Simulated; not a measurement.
# From LDA to G0W0: CaTiO3 (Perovskite)

Aim: the quasiparticle gap of CaTiO3 (Perovskite), starting from LDA.

Program: an electronic-structure code. Level of theory: LDA, then G0W0 on it, plane waves, PAW. Results are calculated unless marked as measured.

### Step 1. Starting point

Symmetry: Pnma, No. 62, orthorhombic system. The conventional cell has a = 5.440 Å, b = 7.639 Å, c = 5.380 Å, α = 90.00°, β = 90.00°, γ = 90.00°. Nearest to Ca lie 10 O at 2.36 to 3.05 Å. Nearest to Ti lie 6 O at 1.95 to 1.96 Å. Nearest to O lie 2 Ti at 1.95 Å and 4 Ca at 2.36 to 3.05 Å. Nearest to O lie 2 Ti at 1.96 Å and 3 Ca at 2.38 to 2.66 Å. Farther neighbours and most contacts between anions are not listed.

The cell and positions come from the Crystallography Open Database and are kept as given unless a step says otherwise. The default PAW set here is soft_2. Its files were made with PBE.

### Step 2. Bands along the symmetry lines

Levels along a band path and on the mesh show where this functional puts the band edges.

This step: DFT, LDA, plane waves, PAW.

Contents of input.yaml:

```yaml
crystal:
  lattice:
    - [5.44, 0.0, 0.0]
    - [0.0, 7.639, 0.0]
    - [0.0, 0.0, 5.38]
  atoms:
    - { symbol: Ca, position: [0.0356, 0.25, 0.00648] }
    - { symbol: Ca, position: [0.9644, 0.75, 0.99352] }
    - { symbol: Ca, position: [0.4644, 0.75, 0.50648] }
    - { symbol: Ca, position: [0.5356, 0.25, 0.49352] }
    - { symbol: Ti, position: [0.5, 0.0, 0.0] }
    - { symbol: Ti, position: [0.5, 0.5, 0.0] }
    - { symbol: Ti, position: [0.0, 0.0, 0.5] }
    - { symbol: Ti, position: [0.0, 0.5, 0.5] }
    - { symbol: O, position: [0.9839, 0.25, 0.5711] }
    - { symbol: O, position: [0.0161, 0.75, 0.4289] }
    - { symbol: O, position: [0.5161, 0.75, 0.0711] }
    - { symbol: O, position: [0.4839, 0.25, 0.9289] }
    - { symbol: O, position: [0.2888, 0.0373, 0.2897] }
    - { symbol: O, position: [0.7112, 0.5373, 0.7103] }
    - { symbol: O, position: [0.2112, 0.9627, 0.7897] }
    - { symbol: O, position: [0.7888, 0.4627, 0.2103] }
    - { symbol: O, position: [0.7112, 0.9627, 0.7103] }
    - { symbol: O, position: [0.2888, 0.4627, 0.2897] }
    - { symbol: O, position: [0.7888, 0.0373, 0.2103] }
    - { symbol: O, position: [0.2112, 0.5373, 0.7897] }
kpoints:
  mp_grid: { grid: [4, 4, 4] }
  band_path:
    path:
      - [[0.0, 0.0, 0.0], [0.5, 0.0, 0.0], [0.5, 0.5, 0.0], [0.0, 0.5, 0.0], [0.0, 0.0, 0.0], [0.0, 0.0, 0.5], [0.5, 0.0, 0.5], [0.5, 0.5, 0.5], [0.0, 0.5, 0.5], [0.0, 0.0, 0.5]]
      - [[0.5, 0.0, 0.0], [0.5, 0.0, 0.5]]
      - [[0.0, 0.5, 0.0], [0.0, 0.5, 0.5]]
      - [[0.5, 0.5, 0.0], [0.5, 0.5, 0.5]]
    npoints: 10
hamiltonian:
  xc: lda
scf:
  occupations: { method: fermi_dirac, width: 0.02 }
  n_extra_bands: 10
output:
  eigenvalues: true
  write_density: true
  write_potential: true
  elf: true
  volumetric_format: npy
```

On the command line:

```
$ dft run input.yaml --threads 8 --pin off --max-ram 55296MiB --backend cuda --events-out ev --progress --plain --runs-dir out --devices 1 --max-vram 24GiB
```

Numbers of over 12 decimals in the logs are rounded to 6 here.

The log of the run:

```text
scf.n_extra_bands = 10 over 80 filled bands (N_el = 160.0): the run solves 90 bands
GPUs: using 1 of 1 available (devices: 1).
Engine: dft, x86_64-unknown-linux-gnu
Pseudopotentials: kind: paw
Pseudopotential: Ca, paw, valence charge 10, recommended cutoff 420 eV (normal), Ca.paw
Pseudopotential: Ti, paw, valence charge 12, recommended cutoff 420 eV (normal), Ti.paw
Pseudopotential: O, paw, valence charge 6, recommended cutoff 420 eV (normal), O.paw
Functional definition: SPW92
  exchange = slater_x
  correlation = pw_c
device memory: the entry about to start is reckoned to put 5.9 GiB on a device that reports 78.6 GiB free (of which the cap on the GPU budget leaves the run 24.0 GiB)
GPU FFT provider: cuFFT
GPU libraries: cuBLAS 13.8.2, cuFFT 12.4.0, cuSOLVER 12.3.4
Crystal: 20 atoms, lattice volume = 223.572 Å³
Basis set: ecut = 420 eV, 4351 PW (Γ)
Bands: 90, of which v1, the nominal top of the filled ones, is band 80 counted from 1 (79 counted from 0)
Symmetry: 8 space group operations
Space group: Pnma (ITA 62), of the structure as read, at distance tolerance 6.1e-5 Å
k-points: 27 of 64
Non-local potential: Ca, projectors of the file, l = 0: 3, l = 1: 2, l = 2: 2
Non-local potential: Ti, projectors of the file, l = 0: 3, l = 1: 2, l = 2: 3, l = 3: 1
Non-local potential: O, projectors of the file, l = 0: 2, l = 1: 2, l = 2: 1
PAW form: soft (Blöchl's): semilocal exchange-correlation on the pseudo side does not see the compensation charge
PAW frozen core: Ca, regenerated for the run's functional, and the local potential with it (the file was generated under x = pbe(κ = 0.804, μ = 0.219515), c = pbe(β = 0.066725))
PAW frozen core: Ti, regenerated for the run's functional, and the local potential with it (the file was generated under x = pbe(κ = 0.804, μ = 0.219515), c = pbe(β = 0.066725))
PAW frozen core: O, regenerated for the run's functional, and the local potential with it (the file was generated under x = pbe(κ = 0.804, μ = 0.219515), c = pbe(β = 0.066725))
PAW one-centre angular grid: Ca, 110 points (default); XC on 64 Gauss nodes
PAW one-centre angular grid: Ti, 590 points (default); XC on 64 Gauss nodes
PAW one-centre angular grid: O, 110 points (default); XC on 64 Gauss nodes
Initial density: superposition of atomic densities (neutral atoms: chi_scale 0, normalization atom), corrected by the library's trained network
Initial wavefunctions: pseudopotential atomic-orbital guess
GPU buffer pool allocated for 77760 grid points (all kernels)
GPU transforms: local potential and band sums: pruned to the plane-wave sphere, on 40×54×36
Functional: x = slater, c = lda
SCF iter   1: F=—  HF=-23590.740349 eV  |F-HF|=—  |Δ(HF+E_count)|=         —  Δρ=2.04e-2  dr2=8.78e-1  ethr=1.77e-3  ⟨swp⟩=6.7  Hψ=10289  notcnv=0
preconditioner: auto → Resta (q_TF=auto, 2.580 Å⁻¹)  ε∞=6.5  [insulator: Δε(μ)=2.080 eV  Ē_g=11.630 eV  σ=0.020 eV  W_gap=1.00  n_scr=58 (ndim 8)  ℏωp=27.2 eV  f_vac=0.000  D(μ)=0.00/eV (n_scr^D=0)  ε∞_Penn≈6.5]
SCF iter   2: F=—  HF=-23590.559363 eV  |F-HF|=—  |Δ(HF+E_count)|=   1.81e-1  Δρ=4.94e-3  dr2=5.00e-2  ethr=5.49e-4  ⟨swp⟩=2.0  Hψ=4125  notcnv=0
SCF iter   3: F=—  HF=-23590.549729 eV  |F-HF|=—  |Δ(HF+E_count)|=   9.63e-3  Δρ=1.98e-3  dr2=5.44e-3  ethr=3.12e-5  ⟨swp⟩=2.0  Hψ=3633  notcnv=0
SCF iter   4: F=—  HF=-23590.549016 eV  |F-HF|=—  |Δ(HF+E_count)|=   7.14e-4  Δρ=2.11e-4  dr2=6.08e-5  ethr=3.40e-6  ⟨swp⟩=2.8  Hψ=4494  notcnv=0
SCF iter   5: F=—  HF=-23590.548433 eV  |F-HF|=—  |Δ(HF+E_count)|=   5.82e-4  Δρ=4.50e-5  dr2=5.01e-6  ethr=3.80e-8  ⟨swp⟩=1.1  Hψ=2492  notcnv=0
SCF iter   6: F=—  HF=-23590.548434 eV  |F-HF|=—  |Δ(HF+E_count)|=   7.32e-7  Δρ=1.20e-5  dr2=2.85e-7  ethr=3.13e-9  ⟨swp⟩=2.0  Hψ=3350  notcnv=0
SCF iter   7: F=-23590.548434 eV  HF=-23590.548434 eV  |F-HF|=3.48e-8  |Δ(HF+E_count)|=   2.49e-8  Δρ=5.30e-6  dr2=4.77e-8  ethr=6.25e-11  ⟨swp⟩=4.3  Hψ=6951  notcnv=0
SCF 1 converged in 7 iterations: F = -23590.548434 eV  dr2 = 4.77e-8
  greatest PAW one-centre occupation: 0.999 electrons in one spin orbital (limit 2), on the Ti atom at site 7 (counted from 0), in its partial waves of l = 0
device memory: the entry about to start is reckoned to put 11.4 GiB on a device that reports 78.5 GiB free (of which the cap on the GPU budget leaves the run 24.0 GiB)
NSCF: frozen V_eff on 124 k-points
SCF converged after 7 iterations
Free energy (F): -23590.548434 eV
Harris-Foulkes:  -23590.548434 eV  (|F-HF|=3.48e-8)
Internal energy: -23590.548434 eV  (E = F + TS)
E sigma→0 (E₀):  -23590.548434 eV
Fermi energy:    9.842584 eV
--- Per-component energies (eV) ---
  E_band       = -1101.408500
  E_kinetic    = 4299.419803
  E_local      = -9485.328324  (includes V_loc(G=0)·N_el)
  E_nonlocal   = 889.201625
  E_hartree    = 3435.712725
  E_xc         = -1810.910487
  E_vxc        = -2302.936132  (∫ρ·V_xc dr)
  E_paw        = -9014.478540  (= ΣΔE_a)
  E_vpaw       = -1373.224473  (= ΣTr[D̂ρ^β])
  E_aug_tail   = 0.030552  (compensation charges beyond the density's cutoff)
  E_ewald      = -11907.795309
  E_core_change = 3.599522  (= ΣΔE_core)
  E_smearing   = -0.000000  (= −TS)
  E_closure    = -0.000000  (closes the sum)
  Σ components = -23590.548434   (vs F -23590.548434, Δ=0.00e0)
--- Band table (eV; the first three rows and the last of 27) ---
  k-point 0: bands = [... 76 lower, 8.5840, 8.6154, 8.6402, 8.6686, 11.0059, 11.0129, 11.0941, 11.2327, ... 6 higher]
  k-point 1: bands = [... 76 lower, 8.4747, 8.5102, 8.5127, 8.5842, 11.3227, 11.3657, 11.5284, 11.6444, ... 6 higher]
  k-point 2: bands = [... 76 lower, 8.2440, 8.2440, 8.3980, 8.3980, 11.9635, 11.9635, 11.9994, 11.9994, ... 6 higher]
  k-point 26: bands = [... 76 lower, 8.3351, 8.3351, 8.3351, 8.3351, 11.9967, 11.9967, 11.9967, 11.9967, ... 6 higher]
```

Elapsed: 3 s, on 1 × NVIDIA H100 80GB HBM3 with 8 threads of AMD EPYC 7R13 (Zen 3), shared host; peak memory 1.2 GiB.

Reading the cycles: dr2 is the Hartree energy of the density residual (eV), the measure of convergence; HF is the Harris–Foulkes estimate of the energy, which meets the free energy F at convergence.

Numbers from this step:

| Quantity | Value |
| --- | --- |
| filled bands | 80 |
| gap | 2.337 eV |
| valence top at | Γ |
| conduction bottom at | Γ |
| least direct gap | 2.337 eV |

Over mesh and path the gap is 2.337 eV, direct, at k = Γ.

Electronic bands along the path, in eV, zero at the top of the highest nominally filled band:

```
    point  band 77  band 78  band 79  band 80  band 81  band 82  band 83  band 84
        Γ    -0.08    -0.05    -0.03     0.00     2.34     2.34     2.43     2.56
  halfway    -0.29    -0.12    -0.09    -0.07     2.64     2.71     2.95     3.01
        X    -0.43    -0.43    -0.23    -0.23     3.23     3.23     3.37     3.37
  halfway    -0.47    -0.47    -0.24    -0.24     3.34     3.34     3.47     3.47
        S    -0.32    -0.32    -0.32    -0.32     3.66     3.66     3.66     3.66
  halfway    -0.32    -0.32    -0.15    -0.15     2.97     2.97     3.38     3.38
        Y    -0.19    -0.19    -0.10    -0.10     2.47     2.47     3.23     3.23
  halfway    -0.17    -0.17    -0.08    -0.05     2.44     2.46     2.64     2.73
        Γ    -0.08    -0.05    -0.03     0.00     2.34     2.34     2.43     2.56
  halfway    -0.19    -0.16    -0.16    -0.08     2.65     2.70     2.86     2.98
        Z    -0.42    -0.42    -0.27    -0.27     3.29     3.29     3.33     3.33
  halfway    -0.49    -0.49    -0.09    -0.09     2.74     2.74     3.71     3.71
        U    -0.29    -0.29    -0.02    -0.02     2.46     2.46     3.75     3.75
  halfway    -0.50    -0.50    -0.07    -0.07     2.75     2.75     3.72     3.72
        R    -0.33    -0.33    -0.33    -0.33     3.33     3.33     3.33     3.33
  halfway    -0.37    -0.37    -0.25    -0.25     3.41     3.41     3.45     3.45
        T    -0.31    -0.31    -0.25    -0.25     3.64     3.64     3.67     3.67
  halfway    -0.38    -0.38    -0.25    -0.25     3.41     3.41     3.42     3.42
        Z    -0.42    -0.42    -0.27    -0.27     3.29     3.29     3.33     3.33
jump to X    -0.43    -0.43    -0.23    -0.23     3.23     3.23     3.37     3.37
  halfway    -0.48    -0.48    -0.13    -0.13     2.73     2.73     3.71     3.71
        U    -0.29    -0.29    -0.02    -0.02     2.46     2.46     3.75     3.75
jump to Y    -0.19    -0.19    -0.10    -0.10     2.47     2.47     3.23     3.23
  halfway    -0.30    -0.30    -0.14    -0.14     2.92     2.92     3.36     3.36
        T    -0.31    -0.31    -0.25    -0.25     3.64     3.64     3.67     3.67
jump to S    -0.32    -0.32    -0.32    -0.32     3.66     3.66     3.66     3.66
```

Valence density in the bc plane at fractional x = 0.000, with atoms of Ca and Ti and O within 0.2 Å of it. It is the smooth field of the valence electrons, not physical close to the nuclei.

Ten even steps from '_' (0.1 e/Å³) to '@' (9.4 e/Å³), each cell a mean:
```
______..--++--..____________::++++::______
________......________________....________
__________________________________________
__________________________________________
________::--::____________________________
++::__..==##==..__::++==..____________..==
@@**....--++--....++@@%%--__..----..__::%%
%%==____......____==%%##::__::****::__::**
::..______________..::::____..====::____..
______________________________....________
__________________________________________
__________________________________________
________::==::______________..--::..______
______..==**==..____________::++++::______
```
Columns run along b (7.6 Å), rows up along c (5.4 Å). Atoms in or near the plane, at fractional coordinates: Ca at (0.25, 0.01), Ca at (0.75, 0.99), Ti at (0.00, 0.50), Ti at (0.50, 0.50), O at (0.25, 0.57), O at (0.75, 0.43).

Electrostatic potential energy in the bc plane at fractional x = 0.000, with atoms of Ca and Ti and O within 0.2 Å of it. With pseudopotentials it is smooth inside the atoms' cores, unlike the true potential.

Values in eV, 8 rows by 16 columns, each cell a mean:
```
 14  11  -1 -26 -31 -11   7  13  14  11  -2 -29 -35 -14   7  13
 13  12  10   7   6   9  12  12  13  12  10   5   3   8  12  13
 -5   3   9  -7 -13   5   7  -3  -5   3  11  13  13  12   7  -2
-29 -18   0 -27 -35  -8  -8 -27 -30 -18   4  -2  -6   5  -8 -27
-26 -14   7   7   5   9  -4 -23 -26 -13   1 -28 -37  -8  -4 -23
  4   8  11  12  12  12  10   5   4   8  11   3   0  10  10   5
 13  12   7  -3  -6   4  11  13  13  12   8   1  -2   5  11  13
 13  10  -7 -37 -42 -20   6  13  14  10  -5 -35 -40 -18   6  13
```
Columns run along b (7.6 Å; values clipped at the 3rd and 97th percentile), rows up along c (5.4 Å). Atoms in or near the plane, at fractional coordinates: Ca at (0.25, 0.01), Ca at (0.75, 0.99), Ti at (0.00, 0.50), Ti at (0.50, 0.50), O at (0.25, 0.57), O at (0.75, 0.43).

[end of part 1 of 2]

[Paths, hosts, dates, memory and timing lines, banners, echoed tables and standing remarks are left out of the program output.]

[Logs are printed without paths, hosts, clocks, repeated set-up lines and the standing remarks that a program may print on its own settings, such as how far it seeks lower states.]

[Runs of the session that timed out or met a known fault of the program may be left out.]

[Cells called generated may have been cut or substituted from an entry of the Crystallography Open Database or the Materials Project.]

[Hosts, paths, dates, database ids (printed as entryN), source tags and the programs' standing remarks are cut or masked in the printed files.]

[Where an RPA ε∞ is given, it is that of the G0W0 mesh and is not shown converged in it. Names of k-points follow the symmetry that the program found, which can be lower than the space group named. Band edges on a path are those of the sampled points; other points can move an edge, and change direct to indirect where valleys lie close.]

[Hybrid gaps are those of their k-mesh and are not shown converged in it.]
